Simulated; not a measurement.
**KMgH3 (Pm-3m): the cell at rest**

Wanted: the relaxed cell of KMgH3 (Pm-3m).

Method: DFT LDA, scalar-relativistic, plane waves, PseudoDojo norm-conserving pseudopotentials.

## (1) The structure

The structure is cubic, space group Pm-3m (No. 221). Conventional cell: a = 4.025 Å, b = 4.025 Å, c = 4.025 Å, α = 90.00°, β = 90.00°, γ = 90.00°. K has 12 H at 2.85 Å nearest. Mg has 6 H at 2.01 Å nearest. Nearest to H lie 2 Mg at 2.01 Å and 8 H at 2.85 Å and 4 K at 2.85 Å. Farther neighbours are not listed.

## (2) A coarse first look

First a cheap look: the gap decides the mesh and the occupations, the pressure tells how far the cell has to move.

Input file input.yaml:

```yaml
crystal:
  lattice:
    - [4.025, 0.0, 0.0]
    - [0.0, 4.025, 0.0]
    - [0.0, 0.0, 4.025]
  atoms:
    - { symbol: K, position: [0.0, 0.0, 0.0] }
    - { symbol: Mg, position: [0.5, 0.5, 0.5] }
    - { symbol: H, position: [0.0, 0.5, 0.5] }
    - { symbol: H, position: [0.5, 0.0, 0.5] }
    - { symbol: H, position: [0.5, 0.5, 0.0] }
kpoints:
  mp_grid: { grid: [4, 4, 4] }
hamiltonian:
  xc: lda
  pseudopotentials: { kind: nc, accuracy: standard }
scf:
  occupations: { method: gaussian, width: 0.1 }
output:
  forces: true
  stress: true
  eigenvalues: true
```

On the command line:

```console
$ dft run input.yaml --threads 4 --pin off --max-ram 7168MiB --backend cpu --events-out ev --progress --plain --runs-dir out
```

Numbers of over 12 decimals in the logs are rounded to 6 here.

The log of the run:

```text
Engine: dft, aarch64-unknown-linux-gnu
Pseudopotentials: kind: nc
Pseudopotential: K, nc, valence charge 9, recommended cutoff 979.609905 eV (normal), K.nc.paw (PseudoDojo's, or run here from an input of PseudoDojo's; its table is named by hamiltonian.pseudopotentials.accuracy)
[...]
P = ⅓ Tr σ = -2.9051 GPa (-29.051 kbar)
--- Band table (eV; the first three rows and the last of 10) ---
  k-point 0: bands = [... 7 lower, -9.4235, -2.6236, 2.5147, 2.5147, 8.4947, 8.4947, 8.4947, 10.8428]
  k-point 1: bands = [... 7 lower, -9.4127, -2.0405, 1.5745, 2.7410, 8.2843, 8.2843, 8.9580, 9.5471]
  k-point 2: bands = [... 7 lower, -9.4018, -0.9277, 0.1270, 3.0091, 8.0628, 8.0628, 8.5442, 10.3215]
  k-point 9: bands = [... 7 lower, -9.5679, 0.8415, 0.8415, 0.8415, 5.0579, 8.3705, 8.3705, 8.3705]
[key lines of the parts left out:]
SCF converged after 7 iterations
Free energy (F): -2475.681689 eV
Fermi energy:    4.036202 eV
```

Elapsed: 2.2 s, on 4 threads of Arm Neoverse N1, shared host; peak memory 0.37 GiB; 4.6 s of CPU time.

A gap read on the k-mesh alone can miss the band edges.

This step gave:

```yaml
pressure: -2.905 GPa
gap_on_the_k_mesh: 2.049 eV
volume_per_atom: 13.04 Å³
direct_gap_on_mesh: 4.216 eV
```

The coarse mesh shows a gap of 2.05 eV and a pressure of -2.9 GPa.

## (3) Bringing the structure to rest

Harmonic phonons are second derivatives at a point where the forces vanish, and they are wanted at zero stress, so atoms and cell are relaxed first.

input.yaml, the sections that differ from step 2:

```yaml
kpoints:
  mp_grid: { grid: [6, 6, 6] }
scf:
  occupations: { method: gaussian, width: 0.02 }
output:
  forces: true
  stress: true
  eigenvalues: true
  write_density: true
  write_potential: true
  elf: true
  volumetric_format: npy
relax:
  adjacent_minimum: "off"
  f_tol: 0.005
  max_steps: 80
  cell: { stress_tol: 0.05 }
# crystal, hamiltonian: as in step 2
```

The log of the run:

```text
[...]
Crystal: 5 atoms, lattice volume = 65.208 Å³
Basis set: ecut = 1142.878222 eV, 5743 PW (Γ)
Bands: 16, of which v1, the nominal top of the filled ones, is band 11 counted from 1 (10 counted from 0)
Symmetry: 48 space group operations
[...]
k-points: 20 of 216
[...]
SCF iter   1: F=—  HF=-2476.632252 eV  |F-HF|=—  |Δ(HF+E_count)|=         —  Δρ=6.30e-2  dr2=2.42e0  ethr=3.10e-3  ⟨swp⟩=8.0  Hψ=2254  notcnv=0
[...]
SCF iter   7: F=-2475.682045 eV  HF=-2475.682045 eV  |F-HF|=5.47e-10  |Δ(HF+E_count)|=   5.54e-8  Δρ=3.64e-6  dr2=3.74e-9  ethr=3.21e-10  ⟨swp⟩=7.8  Hψ=2084  notcnv=0
SCF 1 converged in 7 iterations: F = -2475.682045 eV  dr2 = 3.74e-9
relax step   1: F+E_penalty+E_count = -2475.68204483 eV  Δ(F+E_penalty+E_count) = +0.000e0 eV  max|allowed force component| = 3.767e-28 eV/Å  Δτ_max = 0.0000 Å  P = -2.908 GPa  Ω = 65.208 Å³  (7 SCF iters, dr2 threshold 1.00e-7 eV, accepted)
Crystal: 5 atoms, lattice volume = 59.713 Å³
Basis set: ecut = 1142.878222 eV, 5257 PW (Γ)
[...]
iter 1 solved again at ethr=1.18e-4 eV; its pass at ethr=3.10e-3 eV (dr2=2.60e-2 eV) is discarded
[...]
SCF iter   5: F=-2475.732844 eV  HF=-2475.732844 eV  |F-HF|=5.00e-9  |Δ(HF+E_count)|=   2.44e-8  Δρ=7.57e-6  dr2=2.73e-8  ethr=2.27e-9  ⟨swp⟩=13.2  Hψ=2675  notcnv=0
SCF 2 converged in 5 iterations: F = -2475.732844 eV  dr2 = 2.73e-8
relax step   2: F+E_penalty+E_count = -2475.73284450 eV  Δ(F+E_penalty+E_count) = -5.080e-2 eV  max|allowed force component| = 5.392e-29 eV/Å  Δτ_max = 0.0000 Å  P = +0.183 GPa  Ω = 59.713 Å³  energy of the carried Pulay correction = +4.123e-4 eV  (5 SCF iters, dr2 threshold 5.00e-7 eV, accepted)
Crystal: 5 atoms, lattice volume = 60.013 Å³
[...]
SCF iter   4: F=-2475.732973 eV  HF=-2475.732973 eV  |F-HF|=2.43e-9  |Δ(HF+E_count)|=   9.28e-8  Δρ=3.23e-6  dr2=6.98e-9  ethr=3.82e-10  ⟨swp⟩=12.8  Hψ=2469  notcnv=0
SCF 3 converged in 4 iterations: F = -2475.732973 eV  dr2 = 6.98e-9
relax step   3: F+E_penalty+E_count = -2475.73297253 eV  Δ(F+E_penalty+E_count) = -1.280e-4 eV  max|allowed force component| = 3.769e-28 eV/Å  Δτ_max = 0.0000 Å  P = -0.021 GPa  Ω = 60.013 Å³  energy of the carried Pulay correction = +3.889e-4 eV  (4 SCF iters, dr2 threshold 8.40e-8 eV, accepted)
[...]
SCF iter   1: F=—  HF=-2475.732816 eV  |F-HF|=—  |Δ(HF+E_count)|=         —  Δρ=2.93e-5  dr2=2.29e-8  ethr=8.99e-7  ⟨swp⟩=4.2  Hψ=3298  notcnv=0
eigensolver tolerance schedule: the retry pair's looser diagonalisation over-reported the residual by 8645.53 of it (diagonalisation noise at an unbounded share of the residual, at the tolerance the schedule requests for it); recorded, not acted on — ethr = c·dr2/N_el stays at c = 1.0e-1
[...]
SCF iter   2: F=—  HF=-2475.732772 eV  |F-HF|=—  |Δ(HF+E_count)|=   4.35e-5  Δρ=1.52e-5  dr2=7.06e-9  ethr=1.04e-10  ⟨swp⟩=3.8  Hψ=723  notcnv=0
[...]
SCF iter   5: F=-2475.732772 eV  HF=-2475.732772 eV  |F-HF|=4.09e-12  |Δ(HF+E_count)|=  4.73e-11  Δρ=1.21e-7  dr2=3.65e-12  ethr=1.00e-12  ⟨swp⟩=8.0  Hψ=1643  notcnv=0
SCF 4 converged in 5 iterations: F = -2475.732772 eV  dr2 = 3.65e-12
relax step   4: F+E_penalty+E_count = -2475.73277236 eV  Δ(F+E_penalty+E_count) = +2.002e-4 eV  max|allowed force component| = 2.149e-28 eV/Å  Δτ_max = 0.0000 Å  P = -0.028 GPa  Ω = 60.013 Å³  stress off target by 2.82e-2 GPa  SCF on the basis re-selected at this cell (its energy is not comparable with the rows above)  (5 SCF iters)
basis re-selected at this cell: Δ(F+E_penalty+E_count) = +2.002e-4 eV, ΔP = -0.008 GPa vs the last step (what re-selecting the basis moved, of the pressure what is left beyond the Pulay correction that the steps carried, after the strain that the cell walked since its last selection, with what the two solves' SCF thresholds leave and, on support functions, any second-order correction that the steps lacked; it is no m [...]
SCF converged after 5 iterations
Free energy (F): -2475.732772 eV
[...]
Internal energy: -2475.732772 eV  (E = F + TS)
E sigma→0 (E₀):  -2475.732772 eV
Fermi energy:    4.786413 eV
[...]
--- Stress (GPa, compression-positive) ---
       -0.028200       0.000000       0.000000
        0.000000      -0.028200       0.000000
        0.000000       0.000000      -0.028200
  P = ⅓ Tr σ = -0.0282 GPa (-0.282 kbar)
--- Band table (eV; the first three rows and the last of 20) ---
  k-point 0: bands = [... 7 lower, -8.7164, -2.2971, 3.0571, 3.0571, 9.4106, 9.4106, 9.4106, 11.6604, ... 1 higher]
  k-point 1: bands = [... 7 lower, -8.7093, -2.0003, 2.6104, 3.1802, 9.2544, 9.2544, 9.5935, 10.8896, ... 1 higher]
  k-point 2: bands = [... 7 lower, -8.6949, -1.2078, 1.5122, 3.4605, 8.9449, 8.9449, 9.6834, 10.4619, ... 1 higher]
  k-point 19: bands = [... 7 lower, -8.9024, 1.3062, 1.3062, 1.3062, 5.9489, 9.2425, 9.2425, 9.2425, ... 1 higher]
--- Relaxed structure (3 steps of the walk, 3 accepted, 1 SCFs on fresh bases) ---
  F+E_penalty+E_count = -2475.73277236 eV   max|allowed force component| = 2.149e-28 eV/Å   (the final SCF, on the basis selected at the relaxed cell)
  cell:  # Å, volume = 60.0126 Å³
    - [3.915141, 0, 0]
    - [0, 3.915141, 0.0]
    - [0, 0.0, 3.915141]
  atoms:
    - { symbol: K, position: [0, 0, 0] }
    - { symbol: Mg, position: [0.500000, 0.500000, 0.500000] }
    - { symbol: H, position: [0, 0.500000, 0.500000] }
    - { symbol: H, position: [0.500000, 0, 0.500000] }
    - { symbol: H, position: [0.500000, 0.500000, 0] }
```

Run time: 18 s. Hardware: 4 threads; peak memory 0.45 GiB.

The steps of the relaxation:

| step | energy less that of the first step (eV) | largest force component (eV/Å) | pressure (GPa) | volume (Å³) |
| --- | --- | --- | --- | --- |
| 1 | 0.0000 | 0.0000 | -2.91 | 65.21 |
| 2 | -0.0508 | 0.0000 | 0.18 | 59.71 |
| 3 | -0.0509 | 0.0000 | -0.02 | 60.01 |
| 4* | -0.0507 | 0.0000 | -0.03 | 60.01 |

Relaxation steps marked * repeat the geometry before them on a plane-wave basis chosen anew for their cell, so energy and pressure can jump there.

The run keeps the 48 symmetry operations that it works with, so distortions that break them were not tested.

| conventional cell, symmetrised | before | after | change |
| --- | --- | --- | --- |
| a (Å) | 4.025 | 3.915 | -2.7 % |
| b (Å) | 4.025 | 3.915 | -2.7 % |
| c (Å) | 4.025 | 3.915 | -2.7 % |
| volume (Å³/atom) | 13.04 | 12.00 | -8.0 % |

The relaxed structure:

```xyz
5
Lattice="3.9151 0.0000 0.0000 0.0000 3.9151 0.0000 0.0000 0.0000 3.9151" Properties=species:S:1:pos:R:3 pbc="T T T"
K     0.0000    0.0000    0.0000
Mg    1.9576    1.9576    1.9576
H     0.0000    1.9576    1.9576
H     1.9576    0.0000    1.9576
H     1.9576    1.9576    0.0000
```

This step gave:

| Quantity | Value |
| --- | --- |
| pressure | -0.02820 GPa |
| gap on the k-mesh | 2.325 eV |
| volume per atom | 12.00 Å³ |
| direct gap on mesh | 4.643 eV |

Valence density in the ac plane at fractional y = 0.500, with atoms of Mg and H within 0.2 Å of it. It is the smooth field of the valence electrons, not physical close to the nuclei.

Ten steps, logarithmic in the rise over the least value, from '0' (0 e/Å³) to '9' (19 e/Å³), each cell a mean:
```
00001233311000
00001122210000
00000111110000
10000111100001
21101245310111
32111589831123
43212799951123
33212699841123
22111367521112
11000122110011
00000111100000
00000122110000
00001233210000
00001234321000
```
Columns run along a (3.9 Å), rows up along c (3.9 Å). Atoms in or near the plane, at fractional coordinates: Mg at (0.50, 0.50), H at (0.00, 0.50), H at (0.50, 0.00).

ELF in the ac plane at fractional y = 0.500, with atoms of Mg and H within 0.2 Å of it. It is the smooth field of the valence electrons, not physical close to the nuclei.

Ten even steps from '_' (0.17 × 1e-1) to '@' (9.96 × 1e-1), each cell a mean:
```
____..==%%@@@@@@@@@@%%--____
______::##@@@@@@@@@@++::____
--::....--++******++::..::--
%%##==::..__________..::++%%
@@@@%%--__..--==::____++@@@@
@@@@@@==__==%%%%##::__**@@@@
@@@@@@==..**##--%%==__**@@@@
@@@@@@==__++%%##%%--__**@@@@
@@@@%%--__::++**==..__++@@@@
@@%%++::______..____..--##%%
++==::..::--======--::..::==
..____::++%%@@@@@@%%==..__..
______==%%@@@@@@@@@@##::____
____..++@@@@@@@@@@@@%%--____
```
Columns run along a (3.9 Å), rows up along c (3.9 Å). Atoms in or near the plane, at fractional coordinates: Mg at (0.50, 0.50), H at (0.00, 0.50), H at (0.50, 0.00).

Electrostatic potential energy in the ac plane at fractional y = 0.500, with atoms of Mg and H within 0.2 Å of it. With pseudopotentials it is smooth inside the atoms' cores, unlike the true potential.

Ten even steps from '_' (-58 eV) to '@' (8 eV), each cell a mean:
```
@@@@@@@@@@@@##**%%@@@@@@@@@@
@@@@@@@@@@@@@@%%@@@@@@@@@@@@
@@@@@@@@@@@@@@@@@@@@@@@@@@@@
@@@@@@@@@@%%%%%%%%%%@@@@@@@@
@@@@@@@@%%##**++**%%%%@@@@@@
##%%@@@@%%++..__::**%%@@@@%%
--##@@%%##--______++%%@@%%**
**%%@@@@##==..__..**%%@@@@##
@@@@@@@@%%**==--++##%%@@@@@@
@@@@@@@@@@%%####%%%%@@@@@@@@
@@@@@@@@@@@@@@%%@@@@@@@@@@@@
@@@@@@@@@@@@@@@@@@@@@@@@@@@@
@@@@@@@@@@@@%%##%%@@@@@@@@@@
@@@@@@@@@@@@**--##@@@@@@@@@@
```
Columns run along a (3.9 Å; values clipped at the 3rd and 97th percentile), rows up along c (3.9 Å). Atoms in or near the plane, at fractional coordinates: Mg at (0.50, 0.50), H at (0.00, 0.50), H at (0.50, 0.00).

In this step the volume went from 13.04 to 12.00 Å³/atom.

## (4) Relaxing to small forces for the phonons

Phonons need a cell at rest on their own settings, so the relaxation is repeated with tight tolerances on forces and stress, using the mesh and the filling of the phonon run that follows.

Input file input.yaml:

```yaml
crystal:
  lattice:
    - [3.9151406961, 0.0, 0.0]
    - [0.0, 3.9151406961, 0.0]
    - [0.0, 0.0, 3.9151406961]
  atoms:
    - { symbol: K, position: [0.0, 0.0, 0.0] }
    - { symbol: Mg, position: [0.5, 0.5, 0.5] }
    - { symbol: H, position: [0.0, 0.5, 0.5] }
    - { symbol: H, position: [0.5, 0.0, 0.5] }
    - { symbol: H, position: [0.5, 0.5, 0.0] }
kpoints:
  mp_grid: { grid: [8, 8, 8] }
hamiltonian:
  xc: lda
  pseudopotentials: { kind: nc, accuracy: standard }
scf:
  occupations: { method: fixed }
output:
  forces: true
  stress: true
  eigenvalues: true
relax:
  adjacent_minimum: "off"
  f_tol: 0.001
  max_steps: 60
  cell: { stress_tol: 0.01 }
```

The log of the run:

```text
[...]
Crystal: 5 atoms, lattice volume = 60.013 Å³
Basis set: ecut = 1142.878222 eV, 5257 PW (Γ)
Bands: 16, of which v1, the nominal top of the filled ones, is band 11 counted from 1 (10 counted from 0)
[... 1 set-up line as in the run before ...]
[...]
k-points: 35 of 512
[...]
--- Relaxed structure (2 steps of the walk, 2 accepted, 1 SCFs on fresh bases) ---
[...]
cell:  # Å, volume = 59.9692 Å³
    - [3.914198, 0, 0]
    - [0, 3.914198, 0]
    - [0.0, 0, 3.914198]
  atoms:
    - { symbol: K, position: [0, 0, 0] }
    - { symbol: Mg, position: [0.500000, 0.500000, 0.500000] }
    - { symbol: H, position: [0, 0.500000, 0.500000] }
    - { symbol: H, position: [0.500000, 0, 0.500000] }
    - { symbol: H, position: [0.500000, 0.500000, 0] }
[key lines of the parts left out:]
SCF converged after 4 iterations
Free energy (F): -2475.732791 eV
Fermi energy:    3.629259 eV
P = ⅓ Tr σ = 0.0009 GPa (0.009 kbar)
```

Wall time 18 s (4 threads); peak memory 0.47 GiB.

Little changed from the start: no atom moved by 0.005 Å and no cell edge by 0.1 %.

This step gave:

- pressure: 9.32e-4 GPa
- gap on the k-mesh: 2.328 eV
- volume per atom: 11.99 Å³
- direct gap on mesh: 4.647 eV

The forces vanish by symmetry and the pressure is 0.001 GPa, within the tolerances set. The cell now holds 11.99 Å³/atom.

## (5) Outcome

```json
{"space group after relaxation (within 0.01 Å)": "Pm-3m", "lattice constant a": "3.914 Å", "lattice constant b": "3.914 Å", "lattice constant c": "3.914 Å", "volume per atom": "12.0 Å³", "gap on the k-mesh": "2.33 eV"}
```

In words: The forces vanish by symmetry and the pressure is 0.001 GPa, within the tolerances set. The cell now holds 11.99 Å³/atom. The relaxation keeps the symmetry of its start, so it says nothing on stability against lower symmetry.

[Logs are printed without paths, hosts, clocks, repeated set-up lines and the standing remarks that a program may print on its own settings, such as how far it seeks lower states.]

[Hosts, paths, dates, database ids (printed as entryN), source tags and the programs' standing remarks are cut or masked in the printed files.]
